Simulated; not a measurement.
# CrB2: Hubbard U from linear response

Wanted: U for Cr in CrB2 without fitting to experiment, with its cost and its spread between recipes.

Method: functionals named at each step; plane waves, collinear spin, no spin–orbit coupling.

### 1. Set-up

Symmetry: P6/mmm, No. 191, hexagonal system. Conventional cell: a = 2.970 Å, b = 2.970 Å, c = 3.070 Å, α = 90.00°, β = 90.00°, γ = 120.00°. Nearest to Cr lie 12 B at 2.30 Å. Nearest to B lie 3 B at 1.71 Å and 6 Cr at 2.30 Å. Farther neighbours are not listed.

### 2. The magnetic state

The response depends on the magnetic state, so a state is chosen first.

3 starts were run under PBE; the lowest per atom is taken, and its run is shown. Energies are taken at zero occupation width.

input.yaml

```yaml
crystal:
  lattice:
    - [2.97, 0.0, 0.0]
    - [-2.97, 5.144190898, 0.0]
    - [0.0, 0.0, 3.07]
  atoms:
    - { symbol: Cr, position: [0.0, 0.0, 0.0], spin: 2.5 }
    - { symbol: Cr, position: [0.0, 0.5, 0.0], spin: -2.5 }
    - { symbol: B, position: [0.333333333, 0.3333333335, 0.5] }
    - { symbol: B, position: [0.333333333, 0.8333333335, 0.5] }
    - { symbol: B, position: [0.666666667, 0.1666666665, 0.5] }
    - { symbol: B, position: [0.666666667, 0.6666666665, 0.5] }
magnetization:
  spin_polarized: true
kpoints:
  mp_grid: { grid: [16, 8, 13] }
hamiltonian:
  xc: pbe
scf:
  occupations: { method: fermi_dirac, width: 0.09 }
output:
  eigenvalues: true
  write_density: true
  write_potential: true
  elf: true
  volumetric_format: npy
```

Command:

```bash
dft run input.yaml --threads 4 --pin off --max-ram 8192MiB --backend cpu --events-out ev --progress --plain --runs-dir out
```

Numbers of over 12 decimals in the logs are rounded to 6 here.

Output:

```text
Engine: dft, aarch64-unknown-linux-gnu
Pseudopotentials: kind: paw
Pseudopotential: Cr, paw, valence charge 14, recommended cutoff 420 eV (normal), Cr.paw
Pseudopotential: B, paw, valence charge 3, recommended cutoff 420 eV (normal), B.paw
Functional definition: PBE
  parameter kappa = 0.804
  parameter beta = 0.066725
  exchange = pbe_x(kappa = kappa, mu = beta*pi^2/3)
  correlation = pbe_c(beta = beta)
Crystal: 6 atoms, lattice volume = 46.904 Å³
Basis set: ecut = 420 eV, 895 PW (Γ)
Bands: 29, of which v1, the nominal top of the filled ones, is band 20 counted from 1 (19 counted from 0)
Symmetry: 8 space group operations
Space group: Pmmm (ITA 47), of the structure as read, at distance tolerance 3.6e-5 Å
Magnetic group: BNS 47.255 (UNI 353), of the structure as read, at distance tolerance 3.6e-5 Å
k-points: 287 of 1664
Non-local potential: Cr, projectors of the file, l = 0: 3, l = 1: 2, l = 2: 3, l = 3: 1
Non-local potential: B, projectors of the file, l = 0: 2, l = 1: 2, l = 2: 1
PAW form: soft (Blöchl's): semilocal exchange-correlation on the pseudo side does not see the compensation charge
PAW one-centre angular grid: Cr, 590 points (default); XC on 64 Gauss nodes
PAW one-centre angular grid: B, 110 points (default); XC on 64 Gauss nodes
Initial density: superposition of atomic densities (chi_scale 0.1, normalization cell)
Starting moments: Σ|m| = 5 μB on 2 of 6 sites
Starting magnetic order: antiferromagnet; a translation exchanges its spin sublattices: spin-degenerate at every k-point
Initial wavefunctions: pseudopotential atomic-orbital guess
[...]
SCF converged after 11 iterations
Magnetization: 0.0000 μB (20.0000 up, 20.0000 down)
Absolute magnetization: 2.8928 μB (∫|ρ↑−ρ↓|, with the PAW one-centre terms)
Spin contamination: 1.0242 ħ² per cell (⟨S²⟩ above its minimum at these occupations)
Per-site moments (μB) at R_I (Å): [(1.246254, 0.949335), (-1.246254, 0.949335), (0.0067983, 0.707326), (-0.0067983, 0.707326), (-0.0067983, 0.707326), (0.0067983, 0.707326)]
Free energy (F): -7381.311444 eV
Harris-Foulkes:  -7381.311444 eV  (|F-HF|=9.30e-9)
Internal energy: -7381.229980 eV  (E = F + TS)
E sigma→0 (E₀):  -7381.270712 eV
Entropy (-TS):   -0.081465 eV (-13.577 meV/atom)
Fermi energy:    16.526439 eV
--- Per-component energies (eV) ---
  E_band       = -277.755067
  E_kinetic    = 890.896970
  E_local      = -2928.434786  (includes V_loc(G=0)·N_el)
  E_nonlocal   = 204.346955
  E_hartree    = 1280.848800
  E_xc         = -411.570182
  E_vxc        = -513.868643  (∫ρ·V_xc dr)
  E_paw        = -2706.611084  (= ΣΔE_a)
  E_vpaw       = -492.387862  (= ΣTr[D̂ρ^β])
  E_aug_tail   = 0.000809  (compensation charges beyond the density's cutoff)
  E_ewald      = -3710.707461
  E_smearing   = -0.081465  (= −TS)
  E_closure    = 0.000000  (closes the sum)
  Σ components = -7381.311444   (vs F -7381.311444, Δ=0.00e0)
--- Band table (eV; the first three rows and the last of 574) ---
  k-point 0 ↑: bands = [... 16 lower, 13.7128, 13.7480, 15.8471, 16.4590, 16.7649, 16.9222, 17.6368, 18.9376, ... 5 higher]
  k-point 1 ↑: bands = [... 16 lower, 13.3000, 14.4424, 15.9347, 16.3171, 16.7367, 16.9229, 17.5610, 18.8004, ... 5 higher]
  k-point 2 ↑: bands = [... 16 lower, 13.3116, 15.0116, 15.8777, 15.9702, 16.9183, 16.9697, 17.3936, 18.4250, ... 5 higher]
  k-point 286 ↓: bands = [... 16 lower, 12.3918, 12.9495, 16.1182, 16.9318, 17.9099, 18.1109, 18.2270, 18.8395, ... 5 higher]
```

It took 9.7 s on 4 threads of Arm Neoverse V2, shared host; peak memory 0.77 GiB.

Reading the cycles: dr2 is the Hartree energy of the density residual (eV), the measure of convergence; HF is the Harris–Foulkes estimate of the energy, which meets the free energy F at convergence.

```tsv
start	atoms	final state	energy (meV an atom)
parallel +	3	ferromagnetic	15.4
compensated q=(0,1/2,0) +−	6	antiferromagnetic	0.0
compensated q=(0,1/2,1/2) +−	6	antiferromagnetic	17.9
```

Spin moment in the sphere by atom:

```tsv
atom	spin moment in the sphere (μB)
Cr1	1.25
Cr2	-1.25
B3	0.01
B4	-0.01
B5	-0.01
B6	0.01
```

Spin density of the compensated q=(0,1/2,0) +− start:

Spin density in the ab plane at fractional z = 0.500, with atoms of B within 0.2 Å of it.

Ten even steps from '0' (-2.20 × 1e-2 e/Å³) to '9' (2.20 × 1e-2 e/Å³):
```
765433222334567
543322222234455
332222322223344
221123321122222
111234321111111
223466432210001
356888653210012
678998764311134
789998776533567
888888887656788
777777887667887
655667777677776
444556777777665
223456677766543
223556777765532
234566777665432
456677777765544
667777677776655
778876678877777
888765678888888
776533567789998
643111346789987
321001235688865
210001223466432
111111112343211
222222112332112
344332222322223
555443222222334
776543322233456
776443222234467
```
Columns run along a (3.0 Å), rows up along b (5.9 Å). Atoms in or near the plane, at fractional coordinates: B at (0.33, 0.33), B at (0.33, 0.83), B at (0.67, 0.17), B at (0.67, 0.67).

### 3. PBE

A run without U, to see what the plain functional makes of this start.

input.yaml

```yaml
crystal:
  lattice:
    - [2.97, 0.0, 0.0]
    - [-2.97, 5.144190898, 0.0]
    - [0.0, 0.0, 3.07]
  atoms:
    - { symbol: Cr, position: [0.0, 0.0, 0.0], spin: 1.4 }
    - { symbol: Cr, position: [0.0, 0.5, 0.0], spin: -1.4 }
    - { symbol: B, position: [0.333333333, 0.3333333335, 0.5] }
    - { symbol: B, position: [0.333333333, 0.8333333335, 0.5] }
    - { symbol: B, position: [0.666666667, 0.1666666665, 0.5] }
    - { symbol: B, position: [0.666666667, 0.6666666665, 0.5] }
magnetization:
  spin_polarized: true
kpoints:
  mp_grid: { grid: [16, 8, 13] }
hamiltonian:
  xc: pbe
scf:
  occupations: { method: fermi_dirac, width: 0.1 }
output:
  eigenvalues: true
```

Output:

```text
[...]
Crystal: 6 atoms, lattice volume = 46.904 Å³
Basis set: ecut = 420 eV, 895 PW (Γ)
Bands: 28, of which v1, the nominal top of the filled ones, is band 20 counted from 1 (19 counted from 0)
Symmetry: 8 space group operations
[...]
k-points: 287 of 1664
[...]
Starting moments: Σ|m| = 2.8 μB on 2 of 6 sites
[...]
SCF iter   1: F=—  HF=-7390.922111 eV  |F-HF|=—  |Δ(HF+E_count)|=         —  Δρ=1.49e-1 (↑1.49e-1 ↓1.49e-1)  dr2=4.77e1  dr2_m=1.12e0  M=0.000 μB ∫|m|=0.985 μB  β_m=0.30  ethr=3.10e-3  ⟨swp⟩=5.5  Hψ=31221  notcnv=0
[...]
SCF iter  11: F=-7381.321024 eV  HF=-7381.321024 eV  |F-HF|=4.64e-9  |Δ(HF+E_count)|=   6.95e-9  Δρ=1.57e-6 (↑1.57e-6 ↓1.57e-6)  dr2=5.48e-9  dr2_m=1.39e-10  M=0.000 μB ∫|m|=2.885 μB  ethr=1.95e-11  ⟨swp⟩=1.4  Hψ=24659  notcnv=0
SCF 1 converged in 11 iterations: F = -7381.321024 eV  dr2 = 5.48e-9
[...]
SCF converged after 11 iterations
Magnetization: 0.0000 μB (20.0000 up, 20.0000 down)
Absolute magnetization: 2.8858 μB (∫|ρ↑−ρ↓|, with the PAW one-centre terms)
[...]
Per-site moments (μB) at R_I (Å): [(1.243264, 0.949335), (-1.243264, 0.949335), (0.00680909, 0.707326), (-0.00680909, 0.707326), (-0.00680909, 0.707326), (0.00680909, 0.707326)]
Free energy (F): -7381.321024 eV
[...]
Internal energy: -7381.219898 eV  (E = F + TS)
E sigma→0 (E₀):  -7381.270461 eV
Entropy (-TS):   -0.101126 eV (-16.854 meV/atom)
Fermi energy:    16.525606 eV
[...]
--- Band table (eV; the first three rows and the last of 574) ---
  k-point 0 ↑: bands = [... 16 lower, 13.7129, 13.7454, 15.8459, 16.4583, 16.7633, 16.9235, 17.6361, 18.9384, ... 4 higher]
  k-point 1 ↑: bands = [... 16 lower, 13.2994, 14.4412, 15.9335, 16.3165, 16.7352, 16.9243, 17.5601, 18.8012, ... 4 higher]
  k-point 2 ↑: bands = [... 16 lower, 13.3114, 15.0107, 15.8765, 15.9696, 16.9199, 16.9684, 17.3922, 18.4257, ... 4 higher]
  k-point 286 ↓: bands = [... 16 lower, 12.3938, 12.9487, 16.1191, 16.9326, 17.9109, 18.1114, 18.2216, 18.8385, ... 4 higher]
```

Wall time 9.3 s (4 threads); peak memory 0.76 GiB; 34 s of CPU time.

Numbers from this step:

```yaml
magnetization: 0 μB
final_state: antiferromagnetic
largest_moment: 1.243 μB
```

### 4. PBE, one cell

The cheapest recipe shifts the site in the one cell.

Changes to input.yaml since step 3:

```diff
@@ -15,5 +15,8 @@
 kpoints:
-  mp_grid: { grid: [16, 8, 13] }
+  mp_grid: { grid: [12, 6, 9] }
 hamiltonian:
   xc: pbe
+  hubbard:
+    sites: [{ species: Cr, l: d, u_eff: linear-response }]
+    projectors: ortho-atomic
 scf:
```

Output:

```text
[...]
davidson cushion auto → off  (block headroom 8 ≥ Hubbard manifold empty extent 5; pin scf.eigensolver.cushion to override)
LR-U cycle 1: input U_eff = [0.000, 0.000] eV
Crystal: 6 atoms, lattice volume = 46.904 Å³
Basis set: ecut = 420 eV, 895 PW (Γ)
Bands: 28, of which v1, the nominal top of the filled ones, is band 20 counted from 1 (19 counted from 0)
Symmetry: 8 space group operations
[...]
k-points: 125 of 648
[...]
Starting moments: Σ|m| = 2.8 μB on 2 of 6 sites
[...]
SCF iter   1: F=—  HF=-7393.873330 eV  |F-HF|=—  |Δ(HF+E_count)|=         —  Δρ=1.82e-1 (↑1.82e-1 ↓1.82e-1)  dr2=7.27e1  dr2_m=1.66e0  M=0.000 μB ∫|m|=1.257 μB  β_m=0.30  ethr=1.00e-1  ⟨swp⟩=3.4  Hψ=10369  notcnv=0
[...]
SCF iter   7: F=—  HF=-7381.300623 eV  |F-HF|=—  |Δ(HF+E_count)|=   7.85e-3  Δρ=1.59e-3 (↑1.59e-3 ↓1.59e-3)  dr2=3.76e-4  dr2_m=9.40e-4  M=0.000 μB ∫|m|=2.652 μB  β_m=0.30  ethr=6.31e-6  ⟨swp⟩=3.9  Hψ=8624  notcnv=0  defer=2
[...]
spin-set hold released at iteration 7 (site moments contracting): the magnetisation degrees of freedom join the quasi-Newton model from the next iteration; the mixer history was flushed
SCF iter   8: F=—  HF=-7381.309101 eV  |F-HF|=—  |Δ(HF+E_count)|=   8.48e-3  Δρ=1.84e-3 (↑1.84e-3 ↓1.84e-3)  dr2=4.59e-4  dr2_m=1.30e-3  M=0.000 μB ∫|m|=2.672 μB  β_m=0.55  ethr=9.41e-7  ⟨swp⟩=3.9  Hψ=7719  notcnv=0  defer=2
[...]
SCF iter  18: F=-7381.321018 eV  HF=-7381.321018 eV  |F-HF|=0.00e0  |Δ(HF+E_count)|=  3.64e-11  Δρ=8.26e-8 (↑8.26e-8 ↓8.26e-8)  dr2=1.81e-12  dr2_m=2.34e-12  M=0.000 μB ∫|m|=2.877 μB  ethr=1.00e-12  ⟨swp⟩=2.2  Hψ=6250  notcnv=0
SCF 1 converged in 18 iterations: F = -7381.321018 eV  dr2 = 1.81e-12
[...]
Starting moments: Σ|m| = 2.8 μB on 2 of 6 sites; this step starts from the density that it was given
[...]
the translation (0, 0.5, 0) carries every atom to within crystal.symmetry.tolerance of an atom of its element with the starting moment reversed, but both spin channels are solved: the Hamiltonian holds a term that the translation does not carry onto itself
[...]
SCF 2 converged in 13 iterations: F = -7381.257517 eV  dr2 = 8.05e-13
[...]
SCF 3 converged in 13 iterations: F = -7381.384543 eV  dr2 = 6.07e-13
LR-U cycle 1: largest |computed − input| of the U and V asked for = 5.5361 eV
LR-U result after 1 cycle(s), on one cell, whose images are shifted too, at d_alpha = 0.0125 eV:
  orbit [0]: n₀ = 5.0811, χ₀ = -0.9724 eV⁻¹, χ = -0.1498 eV⁻¹, U = 5.536 eV, projected Ū = 5.536 eV over the magnetic orbit of site 0 (written back: yes)
[...]
Signs of the perturbation — the screened responses to the two lie 0.01 % off their mean on orbit [0]
[...]
SCF 4 converged in 18 iterations: F = -7372.096691 eV  dr2 = 1.22e-8
SCF converged after 18 iterations
Magnetization: 0.0000 μB (20.0000 up, 20.0000 down)
Absolute magnetization: 7.2147 μB (∫|ρ↑−ρ↓|, with the PAW one-centre terms)
[...]
Per-site moments (μB) at R_I (Å): [(2.976985, 0.949335), (-2.976985, 0.949335), (0.040974, 0.707326), (-0.040974, 0.707326), (-0.040974, 0.707326), (0.040974, 0.707326)]
Free energy (F): -7372.096691 eV
[...]
Internal energy: -7372.047855 eV  (E = F + TS)
E sigma→0 (E₀):  -7372.072273 eV
Entropy (-TS):   -0.048836 eV (-8.139 meV/atom)
Fermi energy:    16.407925 eV
[...]
--- Band table (eV; the first three rows and the last of 250) ---
  k-point 0 ↑: bands = [... 16 lower, 13.7945, 14.5766, 15.2740, 16.5748, 17.5138, 18.4843, 19.4999, 19.9811, ... 4 higher]
  k-point 1 ↑: bands = [... 16 lower, 13.3826, 14.8297, 15.3598, 16.5190, 17.0146, 18.6389, 19.3237, 19.4889, ... 4 higher]
  k-point 2 ↑: bands = [... 16 lower, 13.1238, 15.1271, 15.2202, 16.0536, 16.3441, 18.2012, 19.3539, 19.4668, ... 4 higher]
  k-point 124 ↓: bands = [... 16 lower, 11.6491, 13.2605, 14.1504, 14.8951, 17.2280, 18.0169, 19.6940, 21.3348, ... 4 higher]
Occupation matrices written to <dir>
```

It took 22 s on 4 threads; peak memory 0.69 GiB; 87 s of CPU time.

Bare and screened response, and U:

```tsv
site	electrons	χ₀ (1/eV)	χ (1/eV)	U (eV)
Cr1	5.081	-0.9724	-0.1498	5.54
Cr2	5.081	-0.9724	-0.1498	5.54
```

For Cr1 the on-site elements alone give 1/χ₀ − 1/χ = 5.65 eV, the inverses of the full matrices 5.09 eV, and the program reports 5.54 eV, after an interpolation towards a dense mesh that it makes on unshifted meshes and on single cells of several shells. The state, moments and gap printed next belong to the closing SCF at this U.

Read from the output:

```
magnetization  : 0 μB
final state    : antiferromagnetic
largest moment : 2.977 μB
```

U on Cr is 5.54 eV. All images of the site are shifted together here, so the value is not converged.

### 5. PBE, q-mesh 2×1×2

A mesh of wavevectors stands for a supercell in which the shifted site is farther from its images.

Changes to input.yaml since step 4:

```diff
@@ -15,3 +15,3 @@
 kpoints:
-  mp_grid: { grid: [12, 6, 9] }
+  mp_grid: { grid: [12, 6, 10] }
 hamiltonian:
@@ -21,2 +21,3 @@
     projectors: ortho-atomic
+    lr: { qmesh: [2, 1, 2] }
 scf:
```

Output:

```text
[...]
LR-U cycle 1: input U_eff = [0.000, 0.000] eV
Crystal: 6 atoms, lattice volume = 46.904 Å³
Basis set: ecut = 420 eV, 895 PW (Γ)
Bands: 28, of which v1, the nominal top of the filled ones, is band 20 counted from 1 (19 counted from 0)
Symmetry: 8 space group operations
[...]
k-points: 150 of 720
[...]
Starting moments: Σ|m| = 2.8 μB on 2 of 6 sites
[...]
SCF iter   1: F=—  HF=-7393.868091 eV  |F-HF|=—  |Δ(HF+E_count)|=         —  Δρ=1.82e-1 (↑1.82e-1 ↓1.82e-1)  dr2=7.28e1  dr2_m=1.66e0  M=0.000 μB ∫|m|=1.255 μB  β_m=0.30  ethr=1.00e-1  ⟨swp⟩=3.4  Hψ=12477  notcnv=0
[...]
SCF iter  18: F=-7381.320765 eV  HF=-7381.320765 eV  |F-HF|=9.09e-13  |Δ(HF+E_count)|=  4.37e-11  Δρ=8.90e-8 (↑8.90e-8 ↓8.90e-8)  dr2=2.30e-12  dr2_m=2.78e-12  M=0.000 μB ∫|m|=2.877 μB  ethr=1.00e-12  ⟨swp⟩=2.3  Hψ=7512  notcnv=0
SCF 1 converged in 18 iterations: F = -7381.320765 eV  dr2 = 2.30e-12
[...]
LR-U reference ψ shed before the perturbed-orbit SCFs — 0.11 GiB of wavefunction and exchange-operator storage released
NSCF: frozen V_eff on 150 k-points
[...]
DFPT response loops at q = (0, 0, 0) (fractional): preconditioner auto → Kerker (q_TF=auto, 2.657 Å⁻¹) (partly filled bands, converged f_vac=0.000); β = 1.00, the filter's whole step (`scf.mixing.beta` (0.30) is not read by the response loops under this deck's `scf.mixing.preconditioner`; to damp them name `kerker` or `kerker_dos`, under which they read `scf.mixing.beta`, and type it under 1.00, their step now; both keys bind the ground state too); Broyden in place of MSR1
[...]
LR-U cycle 1: largest |computed − input| of the U and V asked for = 5.4837 eV
LR-U result after 1 cycle(s), on the 2×1×2 q mesh at shift [0, 0, 0]:
[...]
q = [0.0000, 0.0000, 0.0000], weight 0.2500: sites [0] shifted on 150 pairs of k-points with 28 bands, 9 passes, the loops' stops and last bands leave some 5.9e-5 eV⁻¹ in χ
[...]
SCF 2 converged in 20 iterations: F = -7372.160218 eV  dr2 = 4.57e-9
SCF converged after 20 iterations
Magnetization: 0.0000 μB (20.0000 up, 20.0000 down)
Absolute magnetization: 7.1952 μB (∫|ρ↑−ρ↓|, with the PAW one-centre terms)
[...]
Per-site moments (μB) at R_I (Å): [(2.969797, 0.949335), (-2.969797, 0.949335), (0.040777, 0.707326), (-0.040777, 0.707326), (-0.040777, 0.707326), (0.040777, 0.707326)]
Free energy (F): -7372.160218 eV
[...]
Internal energy: -7372.109232 eV  (E = F + TS)
E sigma→0 (E₀):  -7372.134725 eV
Entropy (-TS):   -0.050986 eV (-8.498 meV/atom)
Fermi energy:    16.410076 eV
[...]
--- Band table (eV; the first three rows and the last of 300) ---
  k-point 0 ↑: bands = [... 16 lower, 13.7942, 14.5883, 15.2642, 16.5775, 17.5028, 18.4706, 19.4712, 19.9810, ... 4 higher]
  k-point 1 ↑: bands = [... 16 lower, 13.4372, 14.8015, 15.3491, 16.5326, 17.0904, 18.6052, 19.3186, 19.5545, ... 4 higher]
  k-point 2 ↑: bands = [... 16 lower, 13.1457, 15.0957, 15.2593, 16.2455, 16.3918, 18.3736, 19.2818, 19.3566, ... 4 higher]
  k-point 149 ↓: bands = [... 16 lower, 11.5757, 13.2220, 14.1808, 14.9158, 17.1582, 18.0497, 19.7645, 21.3294, ... 4 higher]
Occupation matrices written to <dir>
```

The job ended after 97 s (4 threads; peak memory 1.1 GiB; 6.3 min of CPU time).

Site by site:

```tsv
site	electrons	χ₀ (1/eV)	χ (1/eV)	U (eV)
Cr1	5.081	-1.346	-0.1601	5.48
Cr2	5.081	-1.346	-0.1601	5.48
```

For Cr1 the on-site elements alone give 1/χ₀ − 1/χ = 5.50 eV, the inverses of the full matrices 5.36 eV, and the program reports 5.48 eV, after an interpolation towards a dense mesh that it makes on unshifted meshes and on single cells of several shells. The state, moments and gap printed next belong to the closing SCF at this U.

This step gave:

| Property | Result |
| --- | --- |
| magnetization | 0 μB |
| final state | antiferromagnetic |
| largest moment | 2.97 μB |

U on Cr is 5.48 eV here against 5.54 eV (-0.9 %) in the run that differs in the way the response is sampled and in its k-mesh (PBE, one cell), at 4.4 times its CPU time.

### 6. PBE, q-mesh 2×2×2

This input is changed on purpose, to see how the response run answers a poor choice.

Changes to input.yaml since step 5:

```diff
@@ -15,3 +15,3 @@
 kpoints:
-  mp_grid: { grid: [12, 6, 10] }
+  mp_grid: { grid: [16, 8, 14] }
 hamiltonian:
@@ -21,5 +21,7 @@
     projectors: ortho-atomic
-    lr: { qmesh: [2, 1, 2] }
+    lr: { qmesh: [2, 2, 2] }
+    lr_supercell: 2
 scf:
   occupations: { method: fermi_dirac, width: 0.1 }
+  max_iter: 100
 output:
```

Output:

```text
Error: hamiltonian.hubbard.lr.qmesh with hamiltonian.hubbard.lr_supercell — the two are ways to one end, a shift with its images far off; keep one of them
```

Run time: 0.02 s. Hardware: 4 threads; peak memory 0.031 GiB.

The program refused the input before any cycle.

The program's message: “Error: hamiltonian.hubbard.lr.qmesh with hamiltonian.hubbard.lr_supercell — the two are ways to one end, a shift with its images far off; keep one of them”

The fault put into the input: a supercell beside a q mesh.

(Continued in part 2 of 2.)

[Logs and program files are shortened in this print: banners, set-up blocks, solver, clock and traceback lines can be left out without a mark of their own.]

[Logs are printed without paths, hosts, clocks, repeated set-up lines and the standing remarks that a program may print on its own settings, such as how far it seeks lower states.]

[Hosts, paths, dates, database ids (printed as entryN), source tags and the programs' standing remarks are cut or masked in the printed files.]

[Where a cell is said to come from a database of computed structures, the database is the Materials Project.]
